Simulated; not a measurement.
# Charge state +1 of La_Li in LiF (Fm-3m)

Wanted: the geometry of La_Li at charge +1 in LiF (Fm-3m), and the states that it brings. We take a cell of 54 host atoms with 1 Li taken out and 1 La put in.

Program: an electronic-structure code. Level of theory: plane-wave PAW DFT, PBEsol; relaxation and single points of a defect supercell at fixed charge in a uniform background. Results are calculated unless marked as measured.

## 1. Set-up

The cell holds 54 atoms: 26 Li, 27 F and 1 La. Its edges and angles: a = 8.499 Å, b = 8.499 Å, c = 8.499 Å, α = 60.0°, β = 60.0°, γ = 60.0°. It derives from LiF (space group Fm-3m). Nearest the centre at fractional (0.667, 0.667, 0.333): La51 at 0.00 Å, F28 at 2.00 Å, F34 at 2.00 Å, F32 at 2.00 Å, F44 at 2.00 Å, F46 at 2.00 Å, F50 at 2.00 Å, Li13 at 2.83 Å. The cell carries charge +1.

Structure file:

```xyz
54
Lattice="0.0000 6.0099 6.0099 6.0099 0.0000 6.0099 6.0099 6.0099 0.0000" Properties=species:S:1:pos:R:3 pbc="T T T"
Li    0.0000    0.0000    0.0000
F     2.0033    2.0033    2.0033
Li    2.0033    2.0033    0.0000
F     4.0066    4.0066    2.0033
Li    4.0066    4.0066    0.0000
F     6.0099    6.0099    2.0033
Li    2.0033    0.0000    2.0033
F     4.0066    2.0033    4.0066
Li    4.0066    2.0033    2.0033
F     6.0099    4.0066    4.0066
Li    6.0099    4.0066    2.0033
F     8.0132    6.0099    4.0066
Li    4.0066    0.0000    4.0066
F     6.0099    2.0033    6.0099
Li    6.0099    2.0033    4.0066
F     8.0132    4.0066    6.0099
Li    8.0132    4.0066    4.0066
F    10.0165    6.0099    6.0099
Li    0.0000    2.0033    2.0033
F     2.0033    4.0066    4.0066
Li    2.0033    4.0066    2.0033
F     4.0066    6.0099    4.0066
Li    4.0066    6.0099    2.0033
F     6.0099    8.0132    4.0066
Li    2.0033    2.0033    4.0066
F     4.0066    4.0066    6.0099
Li    4.0066    4.0066    4.0066
F     6.0099    6.0099    6.0099
Li    6.0099    6.0099    4.0066
F     8.0132    8.0132    6.0099
Li    4.0066    2.0033    6.0099
F     6.0099    4.0066    8.0132
Li    6.0099    4.0066    6.0099
F     8.0132    6.0099    8.0132
Li    8.0132    6.0099    6.0099
F    10.0165    8.0132    8.0132
Li    0.0000    4.0066    4.0066
F     2.0033    6.0099    6.0099
Li    2.0033    6.0099    4.0066
F     4.0066    8.0132    6.0099
Li    4.0066    8.0132    4.0066
F     6.0099   10.0165    6.0099
Li    2.0033    4.0066    6.0099
F     4.0066    6.0099    8.0132
Li    4.0066    6.0099    6.0099
F     6.0099    8.0132    8.0132
Li    6.0099    8.0132    6.0099
F     8.0132   10.0165    8.0132
Li    4.0066    4.0066    8.0132
F     6.0099    6.0099   10.0165
La    6.0099    6.0099    8.0132
F     8.0132    8.0132   10.0165
Li    8.0132    8.0132    8.0132
F    10.0165   10.0165   10.0165
```

Screening for the image-charge correction: ε∞ = 2.09, ε0 = 9.46, from a response run on this crystal (DFPT, PBEsol) at that run's own cell.

The cell's shortest repeat is 8.5 Å.

The total moment is held at 1 μB.

## 2. Geometry, PBEsol

Each atom starts 0.05 Å or so off its site in a random direction: a symmetric start keeps its symmetry, and would miss off-centre moves and Jahn–Teller distortions. Forces are taken at one point at (¼, ¼, ¼). The cell holds 1 electron fewer than the neutral one, with a uniform background that keeps it neutral on the whole. The electron count is odd, so at least one spin is unpaired; this run locks the moment at 1 μB.

File qp1_M1.relax/input.yaml:

```yaml
crystal:
  lattice:
    - [0.0, 2.00329385, 2.00329385]
    - [2.00329385, 0.0, 2.00329385]
    - [2.00329385, 2.00329385, 0.0]
  atoms:
    - { symbol: Li, position: [0.0, 0.0, 0.0] }
    - { symbol: F, position: [0.5, 0.5, 0.5] }
  supercell: [3, 3, 3]
  defects: [{ substitution: { at: 50, symbol: La } }]
total_charge: 1
basis:
  ecutwfc: 420
  xc_grid: 2
hamiltonian:
  xc: pbesol
  pseudopotentials: { kind: paw, paw: { folder: soft_1 }, xc_functional: pbe }
kpoints:
  mp_grid: { grid: [1, 1, 1], shift: [0.25, 0.25, 0.25] }
magnetization:
  spin_polarized: true
  initial_magnetization: 1
  spin_locking: { lock_magnetization: hard }
scf:
  occupations: { method: fixed }
  max_iter: 80
output:
  forces: true
  charged_corrections: { epsilon: 2.09, static_epsilon: 9.46 }
relax:
  f_tol: 0.02
  max_steps: 80
  random_displacement: { amplitude: 0.05, seed: 2958 }
checkpoint:
  write: "../qp1_M1.relax.run"
  compress: false
  write_wavefunctions: true
  write_every: 100000
```

Run with:

```console
> dft run input.yaml --threads 4 --pin off --max-ram 7536MiB --backend cpu --events-out ev --progress --plain --runs-dir out
```

Numbers of over 12 decimals in the logs are rounded to 6 here.

What it wrote:

```text
[... repeated set-up lines and file paths are left out, and long positions are rounded to six places ...]
Engine: dft, aarch64-unknown-linux-gnu
Pseudopotentials: kind: paw
Pseudopotential: Li, paw, valence charge 3, recommended cutoff 420 eV (normal), soft_1/Li.paw
Pseudopotential: F, paw, valence charge 7, recommended cutoff 420 eV (normal), soft_1/F.paw
Pseudopotential: La, paw, valence charge 11, recommended cutoff 420 eV (normal), soft_1/La.paw
Functional definition: PBEsol
  exchange = pbesol_x
  correlation = pbesol_c
Crystal: 54 atoms, lattice volume = 434.138 Å³
Basis set: ecut = 420 eV, 8441 PW (Γ), exchange–correlation on 120×120×120 points (8 copies of the dense FFT grid, shifted against one another)
Bands: 193, of which v1, the nominal top of the filled ones, is band 139 counted from 1 (138 counted from 0)
Symmetry: 1 space group operations
k-points: 1
Non-local potential: Li, projectors of the file, l = 0: 3, l = 1: 2, l = 2: 1
Non-local potential: F, projectors of the file, l = 0: 2, l = 1: 2, l = 2: 1
Non-local potential: La, projectors of the file, l = 0: 3, l = 1: 2, l = 2: 2, l = 3: 3
PAW form: soft (Blöchl's): semilocal exchange-correlation on the pseudo side does not see the compensation charge
PAW frozen core: F, regenerated for the run's functional, and the local potential with it (the file was generated under x = pbe(κ = 0.804, μ = 0.219515), c = pbe(β = 0.066725))
PAW frozen core: La, regenerated for the run's functional, and the local potential with it (the file was generated under x = pbe(κ = 0.804, μ = 0.219515), c = pbe(β = 0.066725))
PAW one-centre angular grid: Li, 110 points (default); XC on 64 Gauss nodes
PAW one-centre angular grid: F, 110 points (default); XC on 64 Gauss nodes
PAW one-centre angular grid: La, 590 points (default); XC on 64 Gauss nodes
Initial density: superposition of atomic densities (chi_scale 0.1, normalization cell, long waves kept (reshape's long-wave potential 0.23 eV rms))
Starting moments: Σ|m| = 1 μB on 54 of 54 sites
Initial wavefunctions: pseudopotential atomic-orbital guess
Functional: x = pbesol(κ = 0.804, μ = 0.123457), c = pbesol(β = 0.046)
SCF iter   1: F=—  HF=-33151.337597 eV  |F-HF|=—  |Δ(HF+E_count)|=         —  Δρ=1.83e-1 (↑1.81e-1 ↓1.83e-1)  dr2=1.04e3  dr2_m=2.17e-1  M=1.000 μB ∫|m|=1.024 μB  β_m=0.30  ethr=3.10e-3  ⟨swp⟩=4.0  Hψ=1138  notcnv=0  defer=96
preconditioner: auto → Resta (q_TF=auto, 2.531 Å⁻¹)  ε∞=3.3  [insulator: Δε(μ)=0.080 eV  Ē_g=17.420 eV  n_scr=112 (ndim 8)  ℏωp=26.6 eV  f_vac=0.000  ε∞_Penn≈3.3]
spin=Collinear: Resta preconditioning applied to the charge; magnetization (m = ρ↑ − ρ↓) channel mixes plain (no charge-response kernel on spin).
SCF iter   2: F=—  HF=-33160.924731 eV  |F-HF|=—  |Δ(HF+E_count)|=    9.59e0  Δρ=6.72e-2 (↑6.66e-2 ↓6.72e-2)  dr2=7.62e1  dr2_m=4.40e-2  M=1.000 μB ∫|m|=1.005 μB  β_m=0.27  ethr=3.10e-3  ⟨swp⟩=4.0  Hψ=855  notcnv=0  defer=105
SCF iter   3: F=—  HF=-33145.741921 eV  |F-HF|=—  |Δ(HF+E_count)|=    1.52e1  Δρ=4.63e-2 (↑4.51e-2 ↓4.63e-2)  dr2=3.76e1  dr2_m=1.99e-2  M=1.000 μB ∫|m|=1.005 μB  β_m=0.63  ethr=3.10e-3  ⟨swp⟩=3.0  Hψ=650  notcnv=0  defer=104
SCF iter   4: F=—  HF=-33132.177111 eV  |F-HF|=—  |Δ(HF+E_count)|=    1.36e1  Δρ=1.47e-2 (↑1.40e-2 ↓1.47e-2)  dr2=3.50e0  dr2_m=1.24e-2  M=1.000 μB ∫|m|=1.021 μB  β_m=0.76  ethr=3.10e-3  ⟨swp⟩=4.0  Hψ=651  notcnv=0  defer=102
SCF iter   5: F=—  HF=-33131.560906 eV  |F-HF|=—  |Δ(HF+E_count)|=   6.16e-1  Δρ=2.29e-2 (↑2.29e-2 ↓2.96e-3)  dr2=3.59e0  dr2_m=5.12e-1  M=1.000 μB ∫|m|=1.123 μB  β_m=0.81  ethr=1.26e-3  ⟨swp⟩=4.5  Hψ=675  notcnv=0  defer=99
SCF iter   6: F=—  HF=-33131.490213 eV  |F-HF|=—  |Δ(HF+E_count)|=   7.07e-2  Δρ=1.71e-2 (↑1.71e-2 ↓4.68e-3)  dr2=2.82e0  dr2_m=1.90e-1  M=1.000 μB ∫|m|=1.115 μB  β_m=0.90  ethr=1.26e-3  ⟨swp⟩=2.0  Hψ=366  notcnv=0  defer=102
SCF iter   7: F=—  HF=-33131.200759 eV  |F-HF|=—  |Δ(HF+E_count)|=   2.89e-1  Δρ=5.33e-3 (↑5.33e-3 ↓4.87e-3)  dr2=5.17e-1  dr2_m=4.39e-2  M=1.000 μB ∫|m|=1.051 μB  β_m=0.77  ethr=1.02e-3  ⟨swp⟩=3.0  Hψ=451  notcnv=0  defer=101
SCF iter   8: F=—  HF=-33131.188476 eV  |F-HF|=—  |Δ(HF+E_count)|=   1.23e-2  Δρ=4.41e-3 (↑3.40e-3 ↓4.41e-3)  dr2=3.92e-1  dr2_m=2.45e-2  M=1.000 μB ∫|m|=1.048 μB  β_m=0.78  ethr=1.87e-4  ⟨swp⟩=2.0  Hψ=438  notcnv=0  defer=103
SCF iter   9: F=—  HF=-33131.147523 eV  |F-HF|=—  |Δ(HF+E_count)|=   4.10e-2  Δρ=6.72e-3 (↑6.72e-3 ↓2.61e-3)  dr2=2.42e-1  dr2_m=6.08e-2  M=1.000 μB ∫|m|=1.031 μB  β_m=0.67  ethr=1.42e-4  ⟨swp⟩=4.5  Hψ=538  notcnv=0  defer=103
SCF iter  10: F=—  HF=-33131.169524 eV  |F-HF|=—  |Δ(HF+E_count)|=   2.20e-2  Δρ=6.61e-3 (↑6.61e-3 ↓4.53e-4)  dr2=2.38e-1  dr2_m=4.50e-2  M=1.000 μB ∫|m|=1.028 μB  β_m=0.84  ethr=8.75e-5  ⟨swp⟩=3.0  Hψ=639  notcnv=0  defer=105
SCF iter  11: F=—  HF=-33131.138373 eV  |F-HF|=—  |Δ(HF+E_count)|=   3.12e-2  Δρ=2.43e-3 (↑2.43e-3 ↓1.21e-3)  dr2=3.85e-2  dr2_m=4.13e-3  M=1.000 μB ∫|m|=1.029 μB  β_m=0.72  ethr=8.58e-5  ⟨swp⟩=4.5  Hψ=533  notcnv=0  defer=104
SCF iter  12: F=—  HF=-33131.134300 eV  |F-HF|=—  |Δ(HF+E_count)|=   4.07e-3  Δρ=1.71e-3 (↑1.71e-3 ↓3.11e-4)  dr2=1.25e-2  dr2_m=2.82e-3  M=1.000 μB ∫|m|=1.030 μB  β_m=0.67  ethr=1.39e-5  ⟨swp⟩=3.0  Hψ=633  notcnv=0  defer=105
SCF iter  13: F=—  HF=-33131.132604 eV  |F-HF|=—  |Δ(HF+E_count)|=   1.70e-3  Δρ=6.05e-4 (↑6.05e-4 ↓1.25e-4)  dr2=2.22e-3  dr2_m=3.76e-4  M=1.000 μB ∫|m|=1.030 μB  β_m=0.84  ethr=4.51e-6  ⟨swp⟩=3.0  Hψ=581  notcnv=0  defer=104
SCF iter  14: F=—  HF=-33131.133288 eV  |F-HF|=—  |Δ(HF+E_count)|=   6.84e-4  Δρ=2.56e-4 (↑2.56e-4 ↓4.49e-5)  dr2=2.79e-4  dr2_m=6.41e-5  M=1.000 μB ∫|m|=1.030 μB  β_m=0.92  ethr=8.02e-7  ⟨swp⟩=2.5  Hψ=566  notcnv=0  defer=105
SCF iter  15: F=—  HF=-33131.133270 eV  |F-HF|=—  |Δ(HF+E_count)|=   1.89e-5  Δρ=6.15e-5 (↑6.15e-5 ↓6.06e-5)  dr2=3.83e-5  dr2_m=2.35e-7  M=1.000 μB ∫|m|=1.030 μB  β_m=0.78  ethr=1.01e-7  ⟨swp⟩=2.5  Hψ=567  notcnv=0  defer=105
SCF iter  16: F=—  HF=-33131.133260 eV  |F-HF|=—  |Δ(HF+E_count)|=   9.77e-6  Δρ=1.67e-5 (↑1.67e-5 ↓1.16e-5)  dr2=2.19e-6  dr2_m=1.97e-7  M=1.000 μB ∫|m|=1.030 μB  β_m=0.78  ethr=3.61e-9  ⟨swp⟩=3.0  Hψ=1157  notcnv=0
SCF iter  17: F=—  HF=-33131.133259 eV  |F-HF|=—  |Δ(HF+E_count)|=   2.59e-7  Δρ=7.44e-6 (↑7.44e-6 ↓4.92e-6)  dr2=3.98e-7  dr2_m=2.97e-8  M=1.000 μB ∫|m|=1.030 μB  β_m=0.76  ethr=7.89e-10  ⟨swp⟩=3.0  Hψ=840  notcnv=0
SCF iter  18: F=—  HF=-33131.133259 eV  |F-HF|=—  |Δ(HF+E_count)|=   2.51e-8  Δρ=1.26e-5 (↑1.26e-5 ↓1.47e-6)  dr2=8.77e-7  dr2_m=1.55e-7  M=1.000 μB ∫|m|=1.030 μB  β_m=0.75  ethr=1.44e-10  ⟨swp⟩=3.0  Hψ=695  notcnv=0  recentre
[...]
[... the SCF cycles and remarks between the steps are left out from here to the last step ...]
relax step   2: F+E_penalty+E_count = -33136.10717041 eV  Δ(F+E_penalty+E_count) = -4.974e0 eV  max|allowed force component| = 1.878e0 eV/Å  Δτ_max = 0.1972 Å  (8 SCF iters, dr2 threshold 1.00e-4 eV, accepted)
relax step   3: F+E_penalty+E_count = -33137.17094250 eV  Δ(F+E_penalty+E_count) = -1.064e0 eV  max|allowed force component| = 3.345e-1 eV/Å  Δτ_max = 0.0948 Å  (9 SCF iters, dr2 threshold 1.00e-4 eV, accepted)
relax step   4: F+E_penalty+E_count = -33137.12605672 eV  Δ(F+E_penalty+E_count) = +4.489e-2 eV  max|allowed force component| = 4.141e-1 eV/Å  Δτ_max = 0.2000 Å  (8 SCF iters, dr2 threshold 6.99e-6 eV, rejected (line search))
relax step   5: F+E_penalty+E_count = -33137.38614471 eV  Δ(F+E_penalty+E_count) = -2.152e-1 eV  max|allowed force component| = 7.036e-2 eV/Å  Δτ_max = 0.0739 Å  (10 SCF iters, accepted)
relax step   6: F+E_penalty+E_count = -33137.39585796 eV  Δ(F+E_penalty+E_count) = -9.713e-3 eV  max|allowed force component| = 5.271e-2 eV/Å  Δτ_max = 0.0278 Å  (7 SCF iters, accepted)
relax step   7: F+E_penalty+E_count = -33137.39947256 eV  Δ(F+E_penalty+E_count) = -3.615e-3 eV  max|allowed force component| = 2.067e-2 eV/Å  Δτ_max = 0.0105 Å  (8 SCF iters, accepted)
SCF iter   1: F=—  HF=-33137.399715 eV  |F-HF|=—  |Δ(HF+E_count)|=         —  Δρ=4.55e-4 (↑4.55e-4 ↓4.07e-4)  dr2=1.69e-3  dr2_m=7.80e-5  M=1.000 μB ∫|m|=1.034 μB  β_m=0.30  ethr=5.64e-6  ⟨swp⟩=4.0  Hψ=668  notcnv=0  defer=105
SCF iter   2: F=—  HF=-33137.399827 eV  |F-HF|=—  |Δ(HF+E_count)|=   1.12e-4  Δρ=2.98e-4 (↑2.98e-4 ↓2.90e-4)  dr2=7.37e-4  dr2_m=2.37e-5  M=1.000 μB ∫|m|=1.034 μB  β_m=0.57  ethr=6.09e-7  ⟨swp⟩=1.0  Hψ=402  notcnv=0  defer=98
SCF iter   3: F=—  HF=-33137.399982 eV  |F-HF|=—  |Δ(HF+E_count)|=   1.55e-4  Δρ=5.70e-5 (↑5.56e-5 ↓5.70e-5)  dr2=3.90e-5  dr2_m=6.72e-7  M=1.000 μB ∫|m|=1.034 μB  β_m=0.70  ethr=2.66e-7  ⟨swp⟩=2.0  Hψ=446  notcnv=0  defer=99
SCF iter   4: F=—  HF=-33137.400578 eV  |F-HF|=—  |Δ(HF+E_count)|=   5.96e-4  Δρ=2.53e-5 (↑2.53e-5 ↓2.33e-5)  dr2=5.97e-6  dr2_m=8.79e-8  M=1.000 μB ∫|m|=1.034 μB  β_m=0.65  ethr=1.41e-8  ⟨swp⟩=2.0  Hψ=509  notcnv=0  defer=96
SCF iter   5: F=—  HF=-33137.400578 eV  |F-HF|=—  |Δ(HF+E_count)|=   7.39e-7  Δρ=6.68e-6 (↑6.63e-6 ↓6.68e-6)  dr2=4.44e-7  dr2_m=1.43e-8  M=1.000 μB ∫|m|=1.034 μB  β_m=0.82  ethr=2.16e-9  ⟨swp⟩=2.0  Hψ=513  notcnv=0  defer=96
SCF iter   6: F=-33137.400578 eV  HF=-33137.400578 eV  |F-HF|=1.28e-8  |Δ(HF+E_count)|=   3.28e-7  Δρ=1.64e-6 (↑1.57e-6 ↓1.64e-6)  dr2=3.55e-8  dr2_m=2.67e-10  M=1.000 μB ∫|m|=1.034 μB  ethr=3.61e-11  ⟨swp⟩=4.0  Hψ=980  notcnv=0
SCF 8 converged in 6 iterations: F = -33137.400578 eV  dr2 = 3.55e-8
relax step   8: F+E_penalty+E_count = -33137.40057785 eV  Δ(F+E_penalty+E_count) = -1.105e-3 eV  max|allowed force component| = 1.956e-2 eV/Å  Δτ_max = 0.0096 Å  (6 SCF iters, accepted)
NSCF: frozen V_eff on 1 k-points
the band table was solved once a step of the walk had ended and its energy, with any forces and stress, was formed, with the checks that follow a solve (1835 applications of the Hamiltonian). They found nothing against the state; [...]
SCF converged after 6 iterations
Stability checked in part: among states of this total moment the steps that led to this state did not find it unstable. No probe was made; neither looks for a lower state of another moment (fixed_total_moment; see scf.lower_state_search)
Magnetization: 1.0000 μB (139.0000 up, 138.0000 down)
Absolute magnetization: 1.0355 μB (∫|ρ↑−ρ↓|, with the PAW one-centre terms)
Spin contamination: 0.0016 ħ² per cell (⟨S²⟩ above its minimum at these occupations)
Per-site moments (μB) at R_I (Å): [(3.58784268234863e-5, 0.747756), (7.581354707373239e-5, 0.780900), (0.000335207, 0.818663), [... 51 left out ...]
Free energy (F): -33137.400578 eV
Harris-Foulkes:  -33137.400578 eV  (|F-HF|=1.28e-8)
Internal energy: -33137.400578 eV  (E = F + TS)
E sigma→0 (E₀):  -33137.400578 eV
Fermi energy:    9.314214 (↑ 9.314214, ↓ 1.988590) eV
--- Per-component energies (eV) ---
  E_band       = -2912.778419
  E_kinetic    = 6010.333900
  E_local      = -17369.733712  (includes V_loc(G=0)·N_el)
  E_nonlocal   = 1949.502896
  E_hartree    = 6048.684226
  E_xc         = -2450.876186
  E_vxc        = -3127.880348  (∫ρ·V_xc dr)
  E_paw        = -11271.955229  (= ΣΔE_a)
  E_vpaw       = -2472.397524  (= ΣTr[D̂ρ^β])
  E_aug_tail   = 0.026099  (compensation charges beyond the density's cutoff)
  E_ewald      = -16054.697561
  E_core_change = 1.314988  (= ΣΔE_core)
  E_smearing   = -0.000000  (= −TS)
  E_closure    = 0.000000  (closes the sum)
  E_deformation_potential = 16.998532  (in the stress; not in F)
  Σ components = -33137.400578   (vs F -33137.400578, Δ=0.00e0)
--- Forces (eV/Å), atoms counted from 1 ---
  atom   1  Li     0.00253497     0.00031094     0.00032222
  atom   2  F      0.00329898    -0.00001779     0.00009271
  [... 25 atoms left out ...]
  atom  28  F     -0.00180051    -0.00587926     0.00022574
  [... 3 atoms left out ...]
  atom  32  F     -0.00313256    -0.00354655    -0.00189480
  [... 1 atom left out ...]
  atom  34  F     -0.00120454    -0.00416282    -0.00389107
  atom  35  Li     0.00296386    -0.00075299    -0.00202160
  [... 8 atoms left out ...]
  atom  44  F     -0.00264851    -0.00931256    -0.00924804
  [... 1 atom left out ...]
  atom  46  F     -0.00515601    -0.00073494    -0.00732978
  atom  47  Li    -0.00006583     0.00580548    -0.00014478
  [... 2 atoms left out ...]
  atom  50  F     -0.00394595    -0.00590265     0.00218402
  atom  51  La     0.01605471     0.01955841     0.01067864
  [... 1 atom left out ...]
  atom  53  Li    -0.00054532     0.00258589     0.00556586
  [... 1 atom left out ...]
  max |Σ_I F_I| component: 5.79e-5 eV/Å
--- Charged-cell corrections in eV (Makov–Payne, q = +1.000 e, ε = 9.460) ---
  F (periodic)     = -33137.400578  (uncorrected; the corrections below are reported, never added to it)
  E_corr1          = +0.290309  (monopole, q²α_M/2εL)
  F Makov-Payne    = -33137.110268  (F + E_corr1; no measured alignment; for a localised charge, not one spread in a band: unchecked)
  no potential alignment in this run, which stands beside a crystal: run the host's input off dft write-host-input, and read the two finished runs by dft place-levels (neither reads a slab, a wire or a sheet, whose cell leaves a vacuum)
--- Band table (eV) ---
  k-point 0 ↑: bands = ["-38.3183", "-38.3063", "-38.3051", "-38.2843", [... 185 left out ...] "18.3700", "18.3777", "18.5585", "18.5607"]
  k-point 0 ↓: bands = ["-38.3040", "-38.2923", "-38.2908", "-38.2688", [... 185 left out ...] "18.5527", "18.5574", "18.6357", "18.6373"]
--- Relaxed structure (8 steps of the walk, 7 accepted, 0 SCFs on fresh bases) ---
  F+E_penalty+E_count = -33137.40057785 eV   max|allowed force component| = 1.956e-2 eV/Å
  atoms:
    - { symbol: Li, position: [0.005912, 0.007214, -0.006747] }
    - { symbol: F, position: [0.165784, 0.167003, 0.166759] }
    [... 25 atoms left out ...]
    - { symbol: F, position: [0.476719, 0.477217, 0.544707] }
    [... 3 atoms left out ...]
    - { symbol: F, position: [0.475840, 0.878305, 0.144256] }
    [... 1 atom left out ...]
    - { symbol: F, position: [0.458073, 0.856482, 0.524034] }
    - { symbol: Li, position: [0.312993, 0.667196, 0.687249] }
    [... 8 atoms left out ...]
    - { symbol: F, position: [0.877676, 0.477422, 0.144720] }
    [... 1 atom left out ...]
    - { symbol: F, position: [0.855391, 0.460387, 0.523235] }
    - { symbol: Li, position: [0.665731, 0.314490, 0.687154] }
    [... 2 atoms left out ...]
    - { symbol: F, position: [0.855897, 0.856561, 0.126591] }
    - { symbol: La, position: [0.665174, 0.667321, 0.333113] }
    [... 1 atom left out ...]
    - { symbol: Li, position: [0.668000, 0.669687, 0.683199] }
    [... 1 atom left out ...]
```

It took 86 s on 4 threads of Arm Neoverse V1, shared host; peak memory 1.3 GiB; 5.5 min of CPU time.

The steps of the relaxation:

```tsv
step	energy less that of the first step (eV)	largest force component (eV/Å)
1	0.0000	7.3794
2	-4.9739	1.8782
3	-6.0377	0.3345
4	-5.9928	0.4141
5	-6.2529	0.0704
6	-6.2626	0.0527
7	-6.2662	0.0207
8	-6.2673	0.0196
```

Relaxation step 4 was tried and not accepted.

The atoms that moved most (Å, from the sites as typed, ahead of the random displacement, the mean shift of all atoms taken out):

```tsv
atom	dx	dy	dz	length
F44	-0.276	0.134	0.132	0.334
F32	0.127	-0.280	0.126	0.332
F28	0.123	0.129	-0.276	0.328
F34	0.275	-0.108	-0.112	0.316
F50	-0.110	-0.105	0.276	0.315
F46	-0.107	0.272	-0.105	0.311
Li37	0.002	-0.120	0.120	0.170
Li21	0.119	-0.119	0.000	0.169
```

The largest force component ends at 0.0196 eV/Å, within the tolerance of 0.02 eV/Å. The energy fell by 6.27 eV, counted from the randomly displaced start.

Neighbours of La51 at the end:

```tsv
atom	distance (Å)
F32	2.280
F44	2.282
F28	2.283
F50	2.288
F34	2.289
F46	2.290
Li49	2.979
Li33	2.980
Li45	2.980
Li39	2.996
Li15	2.998
Li53	2.998
Li37	2.998
Li21	2.999
Li13	3.000
Li35	3.002
```

(Continued in part 2 of 2.)

[Logs are printed without paths, hosts, clocks, repeated set-up lines and the standing remarks that a program may print on its own settings, such as how far it seeks lower states.]

[Hosts, paths, dates, database ids (printed as entryN), source tags and the programs' standing remarks are cut or masked in the printed files.]

[A defect's name tells the site on which it was built; relaxed atoms can leave that site.]

[For some hosts the program warned that the k-mesh of the response run may be too coarse for force constants and the static dielectric constant; such warnings are not shown here.]
